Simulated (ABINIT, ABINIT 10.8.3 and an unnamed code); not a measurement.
# MgO (P6_3/mmc): Bethe-Salpeter spectra with ABINIT

Aim: the absorption spectrum of MgO (P6_3/mmc) with electron-hole interaction, and what each part of the kernel does.

Main program and level: ABINIT 10.8.3 and the unnamed code; LDA and many-body steps on it, plane waves.

**1. The structure**

It takes space group P6_3/mmc (No. 194, hexagonal). The conventional cell has a = 3.486 Å, b = 3.486 Å, c = 4.178 Å, α = 90.00°, β = 90.00°, γ = 120.00°. Nearest to Mg lie 5 O at 2.01 to 2.09 Å. O has 5 Mg at 2.01 to 2.09 Å nearest. Farther neighbours and most contacts between anions are not listed.

As a file:

```cif
data_structure
_symmetry_space_group_name_H-M 'P 1'
_symmetry_Int_Tables_number 1
_cell_length_a 3.4864
_cell_length_b 3.4864
_cell_length_c 4.1780
_cell_angle_alpha 90.000
_cell_angle_beta 90.000
_cell_angle_gamma 120.000
_cell_volume 43.98
loop_
_atom_site_label
_atom_site_type_symbol
_atom_site_fract_x
_atom_site_fract_y
_atom_site_fract_z
_atom_site_occupancy
Mg1 Mg 0.66667 0.33333 0.75000 1
Mg2 Mg 0.33333 0.66667 0.25000 1
O3 O 0.66667 0.33333 0.25000 1
O4 O 0.33333 0.66667 0.75000 1
```

The cell and positions are those that the Materials Project relaxed with its own functionals (PBE, PBE+U or r2SCAN), kept fixed. This is not the form that MgO usually takes at ambient conditions.

**2. Empty states on the mesh, 3×3×4 mesh, 41 bands**

This step: ABINIT 10.8.3; DFT, LDA, plane waves, norm-conserving pseudopotentials.

The sums over transitions need many empty states on a uniform mesh; this step solves for them.

File run.abi:

```
acell 3*1.0 Angstrom
rprim 
  3.486377862706 0.000000000024 0.000000000000
  -1.743188931373 3.019291796283 0.000000000000
  0.000000000000 0.000000000000 4.178041220000
ntypat 2
znucl 12 8
natom 4
typat 1 1 2 2
xred 
  0.666666666667 0.333333333333 0.750000000000
  0.333333333333 0.666666666667 0.250000000000
  0.666666666667 0.333333333333 0.250000000000
  0.333333333333 0.666666666667 0.750000000000
pp_dirpath "pseudos"
pseudos "Mg.upf, O.upf"
ecut 38
ngkpt 3 3 4
nshiftk 1
shiftk 0 0 0
kptopt 1
chksymbreak 0
iscf -2
irdden 1
istwfk *1
nband 41
nbdbuf 4
tolwfr 1e-09
nstep 60
prtvol 0
indata_prefix "in"
outdata_prefix "out"
tmpdata_prefix "tmp"
```

Started as:

```console
> OMP_NUM_THREADS=1 mpirun -n 4 abinit run.abi > log
```

Numbers of over 12 decimals in the logs are rounded to 6 here.

The log of the run:

```text
.Version 10.8.3 of ABINIT. v10.8.2 released Aug 2026.

 Symmetries : space group P6_3/m m c (#194); Bravais hP (primitive hexag.)
[... echo of the input left out ...]
== DATASET  1 ==================================================================
-   mpi_nproc: 4, omp_nthreads: 1 (-1 if OMP is not activated)

--- !DatasetInfo
iteration_state: {dtset: 1, }
dimensions: {natom: 4, nkpt: 9, mband: 41, nsppol: 1, nspinor: 1, nspden: 1, mpw: 3333, }
cutoff_energies: {ecut:  38.0, pawecutdg:  -1.0, }
[...]
0.67756    0.70728    0.80178    0.80178    0.89175    0.98980    0.98980    0.99957
   1.02659    1.10891    1.12018    1.12018    1.32881    1.46208    1.46212    1.47685
   1.48008
 prteigrs : prtvol=0 or 1, do not print more k-points.

== END DATASET(S) ==============================================================
================================================================================

 -outvars: echo values of variables after computation  --------
            nband          41
             nkpt           9
          spgroup         194
 [... the other variables as echoed above ...]

 Calculation completed.
```

It took 7 s on 4 MPI ranks of Intel Xeon Platinum 8488C (Sapphire Rapids), shared host; peak memory 0.3 GiB; 27 s of CPU time.

Numbers from this step:

```yaml
gap: 3.366 eV
k_of_the_valence_top: 0, 0, 0
k_of_the_conduction_bottom: 0, 0, 0
least_direct_gap: 3.366 eV
k_points_computed: 9
lowest_point_of_the_top_converged_band_above_the_valence_top: 30.06 eV
```

On this mesh the gap is 3.366 eV.

The density comes from a self-consistent run that is not shown.

**3. Screening, 3×3×4 mesh, 37 bands, screening to 98 eV**

The RPA dielectric matrix is built and inverted for each q.

This step: RPA screening on LDA, plane waves, norm-conserving pseudopotentials.

Edit run.abi of step 2 so:

```diff
@@ -22,10 +22,11 @@
 chksymbreak 0
-iscf -2
-irdden 1
 istwfk *1
-nband 41
-nbdbuf 4
-tolwfr 1e-09
-nstep 60
-prtvol 0
+occopt 1
+irdwfk 1
+optdriver 3
+nband 37
+ecuteps 3.6
+inclvkb 2
+awtr 1
+symchi 1
 indata_prefix "in"
```

The log of the run:

```text
.Version 10.8.3 of ABINIT. v10.8.2 released Aug 2026.

 Symmetries : space group P6_3/m m c (#194); Bravais hP (primitive hexag.)
[... echo of the input left out ...]
== DATASET  1 ==================================================================
-   mpi_nproc: 4, omp_nthreads: 1 (-1 if OMP is not activated)

--- !DatasetInfo
iteration_state: {dtset: 1, }
dimensions: {natom: 4, nkpt: 9, mband: 37, nsppol: 1, nspinor: 1, nspden: 1, mpw: 3333, }
cutoff_energies: {ecut:  38.0, pawecutdg:  -1.0, }
[...]
--------------------------------------------------------------------------------
[... chi0 elements left out ...]
 For q-point:  0.000010 0.000020 0.000030
  dielectric constant =   2.9677
  dielectric constant without local fields =   3.1598

  Average fulfillment of the sum rule on Im[epsilon] for q-point    1 :     20.45  [%]
[... wings left out ...]
  q-point number  2        q = ( 0.333333, 0.000000, 0.000000) [r.l.u.]
--------------------------------------------------------------------------------
[... chi0 elements left out ...]
  Average fulfillment of the sum rule on Im[epsilon] for q-point    2 :     29.69  [%]

 [... 7 further q-points ...]
```

It took 6.5 s on 4 MPI ranks; peak memory 0.59 GiB; 25 s of CPU time.

This step gave:

- ε∞ with local fields, on this mesh, along the program's q direction: 2.968
- the same without local fields: 3.160
- plasma frequency: 31.67 eV
- plane waves in the screening matrix: 97

Local fields lower ε∞ by 6 %. On a Γ-centred mesh this coarse the value itself is usually too large, while a short band sum pulls it down.

**4. Self-energy, 3×3×4 mesh, 37 bands, screening to 98 eV**

The self-energy is evaluated for the states that the input lists, and the levels follow from it, in one-shot runs by the linearised quasiparticle equation.

This step: G0W0 on LDA, plane waves, norm-conserving pseudopotentials.

Edit run.abi of step 3 so:

```diff
@@ -25,8 +25,15 @@
 irdwfk 1
-optdriver 3
+optdriver 4
 nband 37
+gwcalctyp 0
+ecutsigx 38
+symsigma 1
+nkptgw 1
+kptgw 
+  0.0000000000 0.0000000000 0.0000000000
+bdgw 
+  14 18
 ecuteps 3.6
-inclvkb 2
-awtr 1
-symchi 1
+irdscr 1
+ppmodel 1
 indata_prefix "in"
```

The log of the run:

```text
.Version 10.8.3 of ABINIT. v10.8.2 released Aug 2026.

 Symmetries : space group P6_3/m m c (#194); Bravais hP (primitive hexag.)
[... echo of the input left out ...]
== DATASET  1 ==================================================================
-   mpi_nproc: 4, omp_nthreads: 1 (-1 if OMP is not activated)

--- !DatasetInfo
iteration_state: {dtset: 1, }
dimensions: {natom: 4, nkpt: 9, mband: 37, nsppol: 1, nspinor: 1, nspden: 1, mpw: 3333, }
cutoff_energies: {ecut:  38.0, pawecutdg:  -1.0, }
[...]
16   2.920 -19.927 -25.206   4.487   0.803  -0.245 -20.563  -0.637   2.283
       17   6.286 -11.373  -6.894  -2.636   0.859  -0.164  -9.789   1.584   7.870
       18  12.186 -10.863  -5.032  -3.234   0.865  -0.157  -8.617   2.246  14.432

== END DATASET(S) ==============================================================
================================================================================

 -outvars: echo values of variables after computation  --------
           etotal      0.0000000000E+00
            nband          37
             nkpt           9
          spgroup         194
 [... the other variables as echoed above ...]

 Calculation completed.
```

Wall time 2.5 s (4 MPI ranks); peak memory 0.15 GiB; 9.3 s of CPU time.

This step gave:

```yaml
g0w0_gap_on_the_points_computed: 5.587 eV
starting_gap_on_the_mesh: 3.366 eV
k_of_the_valence_top: 0, 0, 0
k_of_the_conduction_bottom: 0, 0, 0
least_direct_g0w0_gap_on_the_computed_points: 5.587 eV
```

The gap on the mesh goes from 3.37 eV to 5.59 eV, a correction of +2.22 eV.

The gap opens by 2.221 eV; the next steps shift the empty bands rigidly by 2.221 eV.

**5. Excitons**

Optical absorption needs the electron-hole interaction, solved here in a basis of vertical transitions on the mesh.

This step: Bethe-Salpeter equation on LDA with a scissors shift, plane waves, norm-conserving pseudopotentials.

Edit run.abi of step 4 so:

```diff
@@ -25,15 +25,17 @@
 irdwfk 1
-optdriver 4
-nband 37
-gwcalctyp 0
-ecutsigx 38
-symsigma 1
-nkptgw 1
-kptgw 
-  0.0000000000 0.0000000000 0.0000000000
-bdgw 
-  14 18
+optdriver 99
+bs_calctype 1
+mbpt_sciss 2.221 eV
+bs_loband 11
+nband 18
+bs_exchange_term 1
+bs_coulomb_term 11
+bs_coupling 0
+bs_algorithm 1
+bs_freq_mesh 0 12 0.1 eV
+zcut 0.15 eV
 ecuteps 3.6
+ecutwfn 19
+inclvkb 2
 irdscr 1
-ppmodel 1
 indata_prefix "in"
```

The log of the run:

```text
.Version 10.8.3 of ABINIT. v10.8.2 released Aug 2026.

 Symmetries : space group P6_3/m m c (#194); Bravais hP (primitive hexag.)
[... echo of the input left out ...]
== DATASET  1 ==================================================================
-   mpi_nproc: 4, omp_nthreads: 1 (-1 if OMP is not activated)

--- !DatasetInfo
iteration_state: {dtset: 1, }
dimensions: {natom: 4, nkpt: 9, mband: 18, nsppol: 1, nspinor: 1, nspden: 1, mpw: 1197, }
cutoff_energies: {ecut:  19.0, pawecutdg:  -1.0, }
electrons: {nelect:   3.20000000E+01, charge:   0.00000000E+00, occopt:   1.00000000E+00, tsmear:   1.00000000E-02, }

 Exciton: Calculation of dielectric properties by solving the Bethe-Salpeter equation
 in frequency domain and reciprocal space on a transitions basis set.
 Based on a program developed by L. Reining, V. Olevano, F. Sottile,
 S. Albrecht, and G. Onida. Incorporated in ABINIT by M. Giantomassi.

.Using double precision arithmetic ; gwpc =  8

[... cell and pseudopotentials left out ...]
--------------------------------------------------------------------------------

 ==== K-mesh for the wavefunctions ====
 Number of points in the irreducible wedge :     9
[... list of points left out ...]
 Together with 24 symmetry operations and time-reversal symmetry
 yields    36 points in the full Brillouin Zone.

 ==== Q-mesh for the screening function ====
 Number of points in the irreducible wedge :     9
[... list of points left out ...]
 Together with 24 symmetry operations and time-reversal symmetry
 yields    36 points in the full Brillouin Zone.

 vcoul_init : cutoff-mode = AUXILIARY_FUNCTION
 q-points for optical limit:   1
     1)      0.000010    0.000020    0.000030
 setmesh: FFT mesh size selected  =    15x   15x   24
          total number of points  =         5400

 ==== Fundamental parameters for the solution of the Bethe-Salpeter equation: ====
 Algorithm: Direct diagonalization.
 Dimension of the v, W matrices,  npweps  = 97
 Cutoff for the wavefunctions,    npwwfn  = 1155
 Number of k-points in the IBZ,   nkibz   = 9
 Highest empty band included,     nband   = 18
 === Spin UP ===
 Number of resonant transitions          432
 Lowest occupied state                   11
 Highest occupied state                  16
 Lowest unoccupied state                 17
 Highest unoccupied state                18
 Minimum frequency [eV]           Emin    =   0.00
 Maximum frequency [eV]           Emax    =  12.00
 Frequency step [eV]              dE      =   0.10
 Lorentzian broadening [eV]       eta     =   0.15
 RPA L0 with KS energies and KS wavefunctions
 Scissors operator energy [eV] =          2.22
 Local fields effects (v term) included
 Excitonic effects (W term) included
 Full W_GG' included
 W is read from an external SCR file
 Resonant-only calculation (Hermitian case)

 Calculating epsilon_Macro(q-->0,w), along the following directions:
 q = (  0.908080  0.000000  0.000000) [r.l.u.]
 q = (  0.000000  0.908080  0.000000) [r.l.u.]
 q = (  0.000000  0.000000  1.256585) [r.l.u.]
 q = (  1.048560 -0.524280  0.000000) [r.l.u.]
 q = (  0.000000  0.908080  0.000000) [r.l.u.]
 q = (  0.000000  0.000000  1.256585) [r.l.u.]
 Number of electrons calculated from density =   31.8989; Expected =   32.0000
 average of density, n =  0.107480
 r_s =    1.3048
 omega_plasma =   31.6242 [eV]

. Writing resonant excitonic Hamiltonian on file out_BSR; file size=   0.00 [Gb].
 Direct diagonalization of the resonant excitonic Hamiltonian, Matrix size= 432
. Using LAPACK sequential version.
 Excitonic eigenvalues in eV up to n=   32
   4.58395   5.30482   5.30495   6.18485   6.18513   6.65662   6.65669   6.67350
   6.68021   6.68048   6.75425   7.30186   7.30255   7.32929   7.32935   7.47939
   7.53682   7.55062   7.59393   7.60371   7.60619   7.68343   7.68492   7.86417
   7.91774   7.93561   7.94034   7.96165   7.96916   8.03885   8.08640   8.09158

 First excitonic eigenvalue=    4.58 [eV]
 Last  excitonic eigenvalue=   14.30 [eV]

 GW  direct gap       5.59  0.00 [eV]
 EXC direct gap       4.58  0.00 [eV]
 EXC binding energy   1.00  0.00 [eV]

 Excitonic eigenvalues up to the GW energy gap [eV]
  1 (  4.58  0.00)
  2 (  5.30  0.00)
  3 (  5.30  0.00)

 Macroscopic dielectric function:
 omega [eV] <KS_RPA_nlf>  <GW_RPA_nlf>  <BSE>
   0.0000   2.3150   0.0000   1.9953   0.0000   2.2527   0.0000
   0.1000   2.3154   0.0010   1.9954   0.0004   2.2529   0.0008
   0.2000   2.3164   0.0020   1.9958   0.0007   2.2537   0.0016
   0.3000   2.3181   0.0031   1.9964   0.0011   2.2550   0.0024
   0.4000   2.3205   0.0041   1.9972   0.0015   2.2569   0.0032
   0.5000   2.3236   0.0052   1.9983   0.0018   2.2592   0.0040
   0.6000   2.3274   0.0063   1.9997   0.0022   2.2621   0.0048
   0.7000   2.3320   0.0075   2.0013   0.0026   2.2656   0.0056
   0.8000   2.3373   0.0086   2.0032   0.0030   2.2696   0.0065
   0.9000   2.3435   0.0099   2.0053   0.0034   2.2742   0.0074

 Writing KS-RPA macroscopic dielectric function without local fields to file: out_RPA_NLF_MDF
 Writing GW-RPA macroscopic dielectric function without local fields to file: out_GW_NLF_MDF
 Writing EXC Macroscopic dielectric function to file: out_EXC_MDF

== END DATASET(S) ==============================================================
================================================================================

 -outvars: echo values of variables after computation  --------
           etotal      0.0000000000E+00
            nband          18
             nkpt           9
          spgroup         194
 [... the other variables as echoed above ...]

 Calculation completed.
```

Run time: 4.1 s. Hardware: 4 MPI ranks; peak memory 0.32 GiB.

This step gave:

| Quantity | Value |
| --- | --- |
| direct gap of the transition levels | 5.587 eV |
| transitions in the window | 432 |
| first strong exciton (over a fiftieth of the strongest listed) | 4.584 eV |
| lowest state | 4.584 eV |
| binding of the lowest state below the direct gap | 1.003 eV |
| Coulomb term of one mesh cell | 1.182 eV |

The binding is 0.85 times the screened Coulomb term of one mesh cell (1.18 eV), so it is not shown settled.

The lowest state lies at 4.584 eV, 1.003 eV under the direct gap.

Lines within 3 meV are set at the lowest of them, and the highest group, which the list may cut short, is left out. Lines of the exciton spectrum (strongest = 100):

| position (eV) | lines merged | oscillator strength, relative |
| --- | --- | --- |
| 4.584 | 1 | 30 |
| 5.305 | 2 | 100 |
| 6.185 | 2 | 0.0 |
| 6.657 | 2 | 49 |
| 6.673 | 1 | 7.9 |
| 6.680 | 2 | 0.2 |
| 6.754 | 1 | 0.0 |
| 7.302 | 2 | 0.0 |
| 7.329 | 2 | 0.0 |

Mean over the three Cartesian directions of q; broadening 0.15 eV; transition window only. Limits: finite bands, cutoff and mesh; coarse k mesh; exciton not shown settled in the k mesh. ε₂ against photon energy; read off at these points:

| photon energy (eV) | BSE | no electron-hole interaction | Kohn-Sham, no shift |
| --- | --- | --- | --- |
| 0.00 | 0 | 0 | 0 |
| 0.30 | 0.00233 | 0.00107 | 0.0031 |
| 0.60 | 0.0048 | 0.0022 | 0.00633 |
| 1.00 | 0.0083 | 0.00377 | 0.0112 |
| 1.30 | 0.0112 | 0.005 | 0.0156 |
| 1.60 | 0.0146 | 0.00637 | 0.0212 |
| 1.90 | 0.0186 | 0.00787 | 0.0287 |
| 2.30 | 0.0253 | 0.0102 | 0.0455 |
| 2.60 | 0.0321 | 0.0121 | 0.0712 |
| 2.90 | 0.0414 | 0.0146 | 0.140 |
| 3.20 | 0.0550 | 0.0175 | 0.506 |
| 3.50 | 0.0770 | 0.0212 | 0.667 |
| 3.90 | 0.142 | 0.0281 | 0.597 |
| 4.20 | 0.303 | 0.036 | 1.94 |
| 4.50 | 1.28 | 0.0486 | 0.445 |
| 4.80 | 0.891 | 0.0727 | 0.306 |
| 5.10 | 1.81 | 0.135 | 0.613 |
| 5.30 | 4.84 | 0.272 | 1.82 |
| 5.50 | 1.88 | 0.807 | 1.60 |
| 5.80 | 0.556 | 0.481 | 0.448 |
| 6.10 | 0.436 | 0.552 | 0.397 |
| 6.40 | 0.884 | 2.03 | 0.793 |
| 6.70 | 2.73 | 0.481 | 3.22 |
| 6.80 | 1.69 | 0.362 | 3.36 |
| 7.10 | 0.757 | 0.333 | 2.72 |
| 7.40 | 1.73 | 0.902 | 1.26 |
| 7.60 | 4.24 | 2.39 | 1.95 |
| 7.70 | 4.13 | 1.80 | 2.44 |
| 8.00 | 1.31 | 0.471 | 3.32 |
| 8.40 | 2.51 | 0.443 | 4.45 |
| 8.70 | 5.23 | 1.12 | 2.11 |
| 9.00 | 2.75 | 3.45 | 1.97 |
| 9.30 | 1.60 | 2.71 | 2.87 |
| 9.60 | 1.30 | 1.27 | 1.48 |
| 10.00 | 1.25 | 2.92 | 2.80 |
| 10.30 | 1.94 | 2.96 | 2.08 |
| 10.50 | 2.00 | 4.34 | 2.13 |
| 10.60 | 1.73 | 4.47 | 2.07 |
| 10.90 | 1.47 | 2.27 | 1.04 |
| 11.30 | 1.31 | 1.88 | 0.716 |
| 11.60 | 1.01 | 2.44 | 1.42 |
| 11.90 | 1.82 | 1.63 | 0.907 |

**6. Triplet (no exchange term)**

Edit run.abi of step 5 so:

```diff
@@ -30,3 +30,3 @@
 nband 18
-bs_exchange_term 1
+bs_exchange_term 0
 bs_coulomb_term 11
@@ -34,3 +34,3 @@
 bs_algorithm 1
-bs_freq_mesh 0 12 0.1 eV
+bs_freq_mesh 0 10 0.1 eV
 zcut 0.15 eV
```

The log of the run:

```text
.Version 10.8.3 of ABINIT. v10.8.2 released Aug 2026.

 Symmetries : space group P6_3/m m c (#194); Bravais hP (primitive hexag.)
[... echo of the input left out ...]
== DATASET  1 ==================================================================
-   mpi_nproc: 4, omp_nthreads: 1 (-1 if OMP is not activated)

--- !DatasetInfo
iteration_state: {dtset: 1, }
dimensions: {natom: 4, nkpt: 9, mband: 18, nsppol: 1, nspinor: 1, nspden: 1, mpw: 1197, }
cutoff_energies: {ecut:  19.0, pawecutdg:  -1.0, }
electrons: {nelect:   3.20000000E+01, charge:   0.00000000E+00, occopt:   1.00000000E+00, tsmear:   1.00000000E-02, }

 Exciton: Calculation of dielectric properties by solving the Bethe-Salpeter equation
 in frequency domain and reciprocal space on a transitions basis set.
 Based on a program developed by L. Reining, V. Olevano, F. Sottile,
 S. Albrecht, and G. Onida. Incorporated in ABINIT by M. Giantomassi.

.Using double precision arithmetic ; gwpc =  8

[... cell and pseudopotentials left out ...]
--------------------------------------------------------------------------------

 ==== K-mesh for the wavefunctions ====
 Number of points in the irreducible wedge :     9
[... list of points left out ...]
 Together with 24 symmetry operations and time-reversal symmetry
 yields    36 points in the full Brillouin Zone.

 ==== Q-mesh for the screening function ====
 Number of points in the irreducible wedge :     9
[... list of points left out ...]
 Together with 24 symmetry operations and time-reversal symmetry
 yields    36 points in the full Brillouin Zone.

 vcoul_init : cutoff-mode = AUXILIARY_FUNCTION
 q-points for optical limit:   1
     1)      0.000010    0.000020    0.000030
 setmesh: FFT mesh size selected  =    15x   15x   24
[...]
q = (  0.000000  0.000000  1.256585) [r.l.u.]
 Number of electrons calculated from density =   31.8989; Expected =   32.0000
 average of density, n =  0.107480
 r_s =    1.3048
 omega_plasma =   31.6242 [eV]

. Writing resonant excitonic Hamiltonian on file out_BSR; file size=   0.00 [Gb].
 Direct diagonalization of the resonant excitonic Hamiltonian, Matrix size= 432
. Using LAPACK sequential version.
 Excitonic eigenvalues in eV up to n=   32
   4.54637   5.26011   5.26027   6.13653   6.13683   6.61541   6.62698   6.62718
   6.67463   6.67465   6.70445   7.26624   7.26702   7.32412   7.32414   7.47193
   7.49506   7.52366   7.54862   7.56463   7.56703   7.63335   7.63502   7.83857
   7.84942   7.86404   7.93377   7.93553   7.93942   7.96100   7.98998   8.04221

 First excitonic eigenvalue=    4.55 [eV]
 Last  excitonic eigenvalue=   14.29 [eV]

 GW  direct gap       5.59  0.00 [eV]
 EXC direct gap       4.55  0.00 [eV]
 EXC binding energy   1.04  0.00 [eV]

 Excitonic eigenvalues up to the GW energy gap [eV]
  1 (  4.55  0.00)
  2 (  5.26  0.00)
  3 (  5.26  0.00)

 Macroscopic dielectric function:
 omega [eV] <KS_RPA_nlf>  <GW_RPA_nlf>  <BSE>
   0.0000   2.3150   0.0000   1.9953   0.0000   2.2838   0.0000
   0.1000   2.3154   0.0010   1.9954   0.0004   2.2841   0.0008
   0.2000   2.3164   0.0020   1.9958   0.0007   2.2849   0.0017
[...]
0.8000   2.3373   0.0086   2.0032   0.0030   2.3020   0.0070
   0.9000   2.3435   0.0099   2.0053   0.0034   2.3070   0.0079

 Writing KS-RPA macroscopic dielectric function without local fields to file: out_RPA_NLF_MDF
 Writing GW-RPA macroscopic dielectric function without local fields to file: out_GW_NLF_MDF
 Writing EXC Macroscopic dielectric function to file: out_EXC_MDF

== END DATASET(S) ==============================================================
================================================================================

 -outvars: echo values of variables after computation  --------
           etotal      0.0000000000E+00
            nband          18
             nkpt           9
          spgroup         194
 [... the other variables as echoed above ...]

 Calculation completed.
```

Wall time 4.2 s (4 MPI ranks); peak memory 0.32 GiB.

The lowest triplet lies at 4.546 eV; without spin-orbit coupling triplets are dark, so no spectrum is read.

[end of part 1 of 3]

[Paths, hosts, dates, memory and timing lines, banners, echoed tables and standing remarks are left out of the program output.]

[Logs are printed without paths, hosts, clocks, repeated set-up lines and the standing remarks that a program may print on its own settings, such as how far it seeks lower states.]

[Runs of the session that timed out or met a known fault of the program may be left out.]

[Hosts, paths, dates, database ids (printed as entryN), source tags and the programs' standing remarks are cut or masked in the printed files.]

[G0W0 gaps are taken among the corrected bands and points alone; a level outside them can change the order at an edge.]

[Where the unnamed code stands beside ABINIT at settings called matched, ABINIT's density can come from a denser mesh and the files from another edition; pairs whose starting gaps differed by over 0.03 eV were left out, so agreement reads better than it is.]
